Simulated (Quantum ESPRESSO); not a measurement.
# Band extrema and thermoelectric coefficients of CsPbCl3, part 2 of 5

Wanted: the gap, valleys, effective masses and constant-relaxation-time transport of CsPbCl3.

Quantum ESPRESSO 7.5; DFT PBEsol, scalar-relativistic, plane waves, PseudoDojo norm-conserving pseudopotentials.

So far, gap on the ground-state mesh (eV): step 2 (a first look on a coarse mesh) 1.80.

## (3) Ground state

The self-consistent density of the unstrained cell, on which its band runs build.

The input, scf.in:

```
&CONTROL
  calculation = 'scf'
  prefix      = 'x'
  outdir      = './tmp'
  pseudo_dir  = './pseudo'
  tprnfor     = .true.
  tstress     = .true.
/
&SYSTEM
  ibrav       = 0
  nat         = 5
  ntyp        = 3
  ecutwfc     = 62.0
  occupations = 'fixed'
  nbnd        = 24
/
&ELECTRONS
  conv_thr         = 1.0d-12
  mixing_beta      = 0.7
  electron_maxstep = 100
/
ATOMIC_SPECIES
 Cs    132.9055  Cs.upf
 Pb    207.2000  Pb.upf
 Cl     35.4500  Cl.upf
CELL_PARAMETERS angstrom
     5.605000000    0.000000000    0.000000000
     0.000000000    5.605000000    0.000000000
     0.000000000    0.000000000    5.605000000
ATOMIC_POSITIONS crystal
 Cs     0.000000000   0.000000000   0.000000000
 Pb     0.500000000   0.500000000   0.500000000
 Cl     0.500000000   0.500000000   0.000000000
 Cl     0.000000000   0.500000000   0.500000000
 Cl     0.500000000   0.000000000   0.500000000
K_POINTS automatic
 6 6 6 0 0 0
```

The run is started by

```bash
> OMP_NUM_THREADS=1 mpirun -n 4 pw.x -nk 4 -in scf.in > scf.out
```

The log of the run:

```text
[banner, memory and clock lines left out]
Program PWSCF v.7.5

     Message from routine setup:
     using ibrav=0 with symmetry is DISCOURAGED, use correct ibrav instead

     G-vector sticks info

     bravais-lattice index     =            0
     lattice parameter (alat)  =      10.5919  a.u.
     unit-cell volume          =    1188.2928 (a.u.)^3
     number of atoms/cell      =            5
     number of atomic types    =            3
     number of electrons       =        44.00
     number of Kohn-Sham states=           24
     kinetic-energy cutoff     =      62.0000  Ry
     charge density cutoff     =     248.0000  Ry
     scf convergence threshold =      1.0E-12
     mixing beta               =       0.7000
     number of iterations used =            8  plain     mixing
     Exchange-correlation= PBESOL
                           (   1   4  10   8   0   0   0)

     celldm(1)=  10.591915  celldm(2)=   0.000000  celldm(3)=   0.000000
     celldm(4)=   0.000000  celldm(5)=   0.000000  celldm(6)=   0.000000

     crystal axes: (cart. coord. in units of alat)
               a(1) = (   1.000000   0.000000   0.000000 )
               a(2) = (   0.000000   1.000000   0.000000 )
               a(3) = (   0.000000   0.000000   1.000000 )

     reciprocal axes: (cart. coord. in units 2 pi/alat)
               b(1) = (  1.000000  0.000000  0.000000 )
               b(2) = (  0.000000  1.000000  0.000000 )
               b(3) = (  0.000000  0.000000  1.000000 )

     PseudoPot. # 1 for Cs read from file:
     ./pseudo/Cs.upf
     Pseudo is Norm-conserving + core correction, Zval =  9.0
     Using radial grid of 2384 points,  8 beta functions with:
                l(1) =   0
                l(2) =   0
                l(3) =   1
                l(4) =   1
                l(5) =   2
                l(6) =   2
                l(7) =   3
                l(8) =   3

     PseudoPot. # 2 for Pb read from file:
     ./pseudo/Pb.upf
     Pseudo is Norm-conserving + core correction, Zval = 14.0
     Using radial grid of 1678 points,  6 beta functions with:
                l(1) =   0
                l(2) =   0
                l(3) =   1
                l(4) =   1
                l(5) =   2
                l(6) =   2

     PseudoPot. # 3 for Cl read from file:
     ./pseudo/Cl.upf
     Pseudo is Norm-conserving + core correction, Zval =  7.0
     Using radial grid of 1028 points,  6 beta functions with:
                l(1) =   0
                l(2) =   0
                l(3) =   1
                l(4) =   1
                l(5) =   2
                l(6) =   2

     atomic species   valence    mass     pseudopotential
     Cs                9.00   132.90550     Cs( 1.00)
     Pb               14.00   207.20000     Pb( 1.00)
     Cl                7.00    35.45000     Cl( 1.00)

     48 Sym. Ops., with inversion, found

   Cartesian axes

     site n.     atom                  positions (alat units)
         1        Cs     tau(   1) = (   0.0000000   0.0000000   0.0000000  )
         2        Pb     tau(   2) = (   0.5000000   0.5000000   0.5000000  )
         3        Cl     tau(   3) = (   0.5000000   0.5000000   0.0000000  )
         4        Cl     tau(   4) = (   0.0000000   0.5000000   0.5000000  )
         5        Cl     tau(   5) = (   0.5000000   0.0000000   0.5000000  )

     number of k points=    20
                       cart. coord. in units 2pi/alat
        k(    1) = (   0.0000000   0.0000000   0.0000000), wk =   0.0092593
        k(    2) = (   0.0000000   0.0000000   0.1666667), wk =   0.0555556
        k(    3) = (   0.0000000   0.0000000   0.3333333), wk =   0.0555556
        k(    4) = (   0.0000000   0.0000000  -0.5000000), wk =   0.0277778
        k(    5) = (   0.0000000   0.1666667   0.1666667), wk =   0.1111111
        k(    6) = (   0.0000000   0.1666667   0.3333333), wk =   0.2222222
        k(    7) = (   0.0000000   0.1666667  -0.5000000), wk =   0.1111111
        k(    8) = (   0.0000000   0.3333333   0.3333333), wk =   0.1111111
        k(    9) = (   0.0000000   0.3333333  -0.5000000), wk =   0.1111111
        k(   10) = (   0.0000000  -0.5000000  -0.5000000), wk =   0.0277778
        k(   11) = (   0.1666667   0.1666667   0.1666667), wk =   0.0740741
        k(   12) = (   0.1666667   0.1666667   0.3333333), wk =   0.2222222
        k(   13) = (   0.1666667   0.1666667  -0.5000000), wk =   0.1111111
        k(   14) = (   0.1666667   0.3333333   0.3333333), wk =   0.2222222
        k(   15) = (   0.1666667   0.3333333  -0.5000000), wk =   0.2222222
        k(   16) = (   0.1666667  -0.5000000  -0.5000000), wk =   0.0555556
        k(   17) = (   0.3333333   0.3333333   0.3333333), wk =   0.0740741
        k(   18) = (   0.3333333   0.3333333  -0.5000000), wk =   0.1111111
        k(   19) = (   0.3333333  -0.5000000  -0.5000000), wk =   0.0555556
        k(   20) = (  -0.5000000  -0.5000000  -0.5000000), wk =   0.0092593

     Dense  grid:    78229 G-vectors     FFT dimensions: (  54,  54,  54)

     Initial potential from superposition of free atoms

     starting charge      43.9615, renormalised to      44.0000
     Starting wfcs are   26 randomized atomic wfcs

     per-process dynamical memory:    72.5 Mb

     Self-consistent Calculation

     iteration #  1     ecut=    62.00 Ry     beta= 0.70
     Davidson diagonalization with overlap
     ethr =  1.00E-02,  avg # of iterations =  2.5

     Threshold (ethr) on eigenvalues was too large:
     Diagonalizing with lowered threshold

     Davidson diagonalization with overlap
     ethr =  4.43E-04,  avg # of iterations =  4.3

     total energy              =    -285.91131586 Ry
     estimated scf accuracy    <       0.17505576 Ry

     iteration #  2     ecut=    62.00 Ry     beta= 0.70
     Davidson diagonalization with overlap
     ethr =  3.98E-04,  avg # of iterations =  2.8

     total energy              =    -285.96623203 Ry
     estimated scf accuracy    <       0.06703647 Ry

     iteration #  3     ecut=    62.00 Ry     beta= 0.70
     Davidson diagonalization with overlap
     ethr =  1.52E-04,  avg # of iterations =  2.0

     total energy              =    -285.97926639 Ry
     estimated scf accuracy    <       0.00057197 Ry

     iteration #  4     ecut=    62.00 Ry     beta= 0.70
     Davidson diagonalization with overlap
     ethr =  1.30E-06,  avg # of iterations =  6.8

     total energy              =    -285.97951058 Ry
     estimated scf accuracy    <       0.00015064 Ry

     iteration #  5     ecut=    62.00 Ry     beta= 0.70
     Davidson diagonalization with overlap
     ethr =  3.42E-07,  avg # of iterations =  3.2

     total energy              =    -285.97953845 Ry
     estimated scf accuracy    <       0.00000801 Ry

     iteration #  6     ecut=    62.00 Ry     beta= 0.70
     Davidson diagonalization with overlap
     ethr =  1.82E-08,  avg # of iterations =  5.7

     total energy              =    -285.97954521 Ry
     estimated scf accuracy    <       0.00000219 Ry

     iteration #  7     ecut=    62.00 Ry     beta= 0.70
     Davidson diagonalization with overlap
     ethr =  4.97E-09,  avg # of iterations =  2.1

     total energy              =    -285.97954563 Ry
     estimated scf accuracy    <       0.00000005 Ry

     iteration #  8     ecut=    62.00 Ry     beta= 0.70
     Davidson diagonalization with overlap
     ethr =  1.18E-10,  avg # of iterations =  6.0

     total energy              =    -285.97954570 Ry
     estimated scf accuracy    <       0.00000005 Ry

     iteration #  9     ecut=    62.00 Ry     beta= 0.70
     Davidson diagonalization with overlap
     ethr =  1.10E-10,  avg # of iterations =  2.0

     total energy              =    -285.97954571 Ry
     estimated scf accuracy    <          9.0E-10 Ry

     iteration # 10     ecut=    62.00 Ry     beta= 0.70
     Davidson diagonalization with overlap
     ethr =  2.04E-12,  avg # of iterations =  5.5

     total energy              =    -285.97954571 Ry
     estimated scf accuracy    <          1.6E-12 Ry

     iteration # 11     ecut=    62.00 Ry     beta= 0.70
     Davidson diagonalization with overlap
     ethr =  1.00E-13,  avg # of iterations =  4.5

     total energy              =    -285.97954571 Ry
     estimated scf accuracy    <          2.4E-12 Ry

     iteration # 12     ecut=    62.00 Ry     beta= 0.70
     Davidson diagonalization with overlap
     ethr =  1.00E-13,  avg # of iterations =  1.0

     End of self-consistent calculation

          k = 0.0000 0.0000 0.0000 (  9795 PWs)   bands (ev):

   -17.2434 -12.6617 -12.6617 -12.4071 -12.4071 -12.4071 -11.0453 -10.1443
   -10.1443  -4.0193  -4.0193  -4.0193  -2.5962  -0.6151  -0.6151  -0.6151
     1.4723   1.4723   1.4723   1.5819   1.5819   1.5819   7.3165   8.3130

          k = 0.0000 0.0000 0.1667 (  9775 PWs)   bands (ev):

   -17.2428 -12.6616 -12.6356 -12.4075 -12.4075 -12.4071 -11.0109 -10.2249
   -10.1438  -4.0153  -4.0136  -4.0136  -2.9482  -0.5971  -0.5971  -0.0270
     1.4418   1.4465   1.4465   1.5536   1.5536   1.5885   7.5780   8.4974

          k = 0.0000 0.0000 0.3333 (  9826 PWs)   bands (ev):

   -17.2417 -12.6615 -12.5817 -12.4082 -12.4082 -12.4070 -10.9027 -10.4275
   -10.1427  -4.0072  -4.0021  -4.0021  -3.3926  -0.5600  -0.5600   0.7380
     1.3825   1.3945   1.3945   1.4972   1.4972   1.9134   7.7444   8.4130

          k = 0.0000 0.0000-0.5000 (  9794 PWs)   bands (ev):

   -17.2411 -12.6614 -12.5540 -12.4086 -12.4086 -12.4070 -10.7720 -10.6064
   -10.1422  -4.0031  -3.9963  -3.9963  -3.5576  -0.5407  -0.5407   0.8829
     1.3538   1.3686   1.3686   1.4689   1.4689   2.4044   7.0158   8.6971

          k = 0.0000 0.1667 0.1667 (  9803 PWs)   bands (ev):

   -17.2423 -12.6488 -12.6215 -12.4078 -12.4074 -12.4074 -10.9789 -10.2589
   -10.1857  -4.0222  -4.0083  -4.0041  -3.2439  -0.5757  -0.2537   0.1702
     1.3130   1.4216   1.4910   1.5213   1.5850   1.6196   7.8017   8.6624

          k = 0.0000 0.1667 0.3333 (  9811 PWs)   bands (ev):

   -17.2412 -12.6442 -12.5705 -12.4086 -12.4082 -12.4074 -10.8775 -10.4356
[...]
k = 0.0000 0.1667-0.5000 (  9814 PWs)   bands (ev):

[...]
k = 0.0000 0.3333 0.3333 (  9751 PWs)   bands (ev):

[...]
k = 0.0000 0.3333-0.5000 (  9800 PWs)   bands (ev):

[...]
k = 0.0000-0.5000-0.5000 (  9748 PWs)   bands (ev):

[...]
k = 0.1667 0.1667 0.1667 (  9825 PWs)   bands (ev):

[...]
k = 0.1667 0.1667 0.3333 (  9795 PWs)   bands (ev):

[...]
k = 0.1667 0.1667-0.5000 (  9786 PWs)   bands (ev):

[...]
k = 0.1667 0.3333 0.3333 (  9785 PWs)   bands (ev):

[...]
k = 0.1667 0.3333-0.5000 (  9792 PWs)   bands (ev):

[...]
k = 0.1667-0.5000-0.5000 (  9780 PWs)   bands (ev):

[...]
k = 0.3333 0.3333 0.3333 (  9798 PWs)   bands (ev):

[...]
k = 0.3333 0.3333-0.5000 (  9802 PWs)   bands (ev):

[...]
-10.4853  -4.7380  -4.0562  -4.0553  -4.0359   0.7601   0.8179   0.8910
     0.9403   1.1586   1.7534   1.7574   1.8399   3.2475   6.1897   6.8357

          k = 0.3333-0.5000-0.5000 (  9780 PWs)   bands (ev):

   -17.2381 -12.5146 -12.4792 -12.4102 -12.4098 -12.4098 -10.6046 -10.6046
   -10.5670  -4.8825  -4.0654  -4.0654  -4.0519   0.8310   0.9202   0.9287
     0.9287   1.3461   1.7944   1.7944   1.9043   3.6687   6.0498   6.0498

          k =-0.5000-0.5000-0.5000 (  9808 PWs)   bands (ev):

   -17.2377 -12.4792 -12.4792 -12.4102 -12.4102 -12.4102 -10.6031 -10.6031
   -10.6031  -5.0278  -4.0748  -4.0748  -4.0748   0.8903   0.8903   0.8903
     1.3474   1.3474   1.9069   1.9069   1.9069   4.0940   5.9019   5.9019

     highest occupied, lowest unoccupied level (ev):     4.0940    5.9019

!    total energy              =    -285.97954571 Ry
     estimated scf accuracy    <          3.0E-14 Ry

     The total energy is the sum of the following terms:
     one-electron contribution =    -100.46506352 Ry
     hartree contribution      =      69.43241510 Ry
     xc contribution           =     -80.00547519 Ry
     ewald contribution        =    -174.94142210 Ry

     convergence has been achieved in  12 iterations

     Forces acting on atoms (cartesian axes, Ry/au):

     atom    1 type  1   force =     0.00000000    0.00000000    0.00000000
     atom    2 type  2   force =     0.00000000    0.00000000    0.00000000
     atom    3 type  3   force =     0.00000000    0.00000000    0.00000000
     atom    4 type  3   force =     0.00000000    0.00000000    0.00000000
     atom    5 type  3   force =     0.00000000    0.00000000    0.00000000

     Total force =     0.000000     Total SCF correction =     0.000000

     Computing stress (Cartesian axis) and pressure

          total   stress  (Ry/bohr**3)                   (kbar)     P=        2.06
   0.00001400   0.00000000   0.00000000            2.06        0.00        0.00
   0.00000000   0.00001400   0.00000000            0.00        2.06        0.00
   0.00000000   0.00000000   0.00001400            0.00        0.00        2.06

     XML data file, charge density, pseudopotentials, collected wavefunctions
```

It took 29 s on 4 MPI ranks of Arm Neoverse V2, shared host; peak memory 0.14 GiB.

Numbers from this step:

```
free energy                  : -3890.9499 eV
energy per atom              : -778.1900 eV
pressure                     : 0.2060 GPa
gap on the ground-state mesh : 1.808 eV
```

At this level the gap is 1.81 eV on the k-mesh of the self-consistent run, which can miss the band edges.

[end of part 2 of 5]

[Launcher and loader lines and one remark on files are left out of these logs.]

[Logs are printed without paths, hosts, clocks, repeated set-up lines and the standing remarks that a program may print on its own settings, such as how far it seeks lower states.]

[Hosts, paths, dates, database ids (printed as entryN), source tags and the programs' standing remarks are cut or masked in the printed files.]
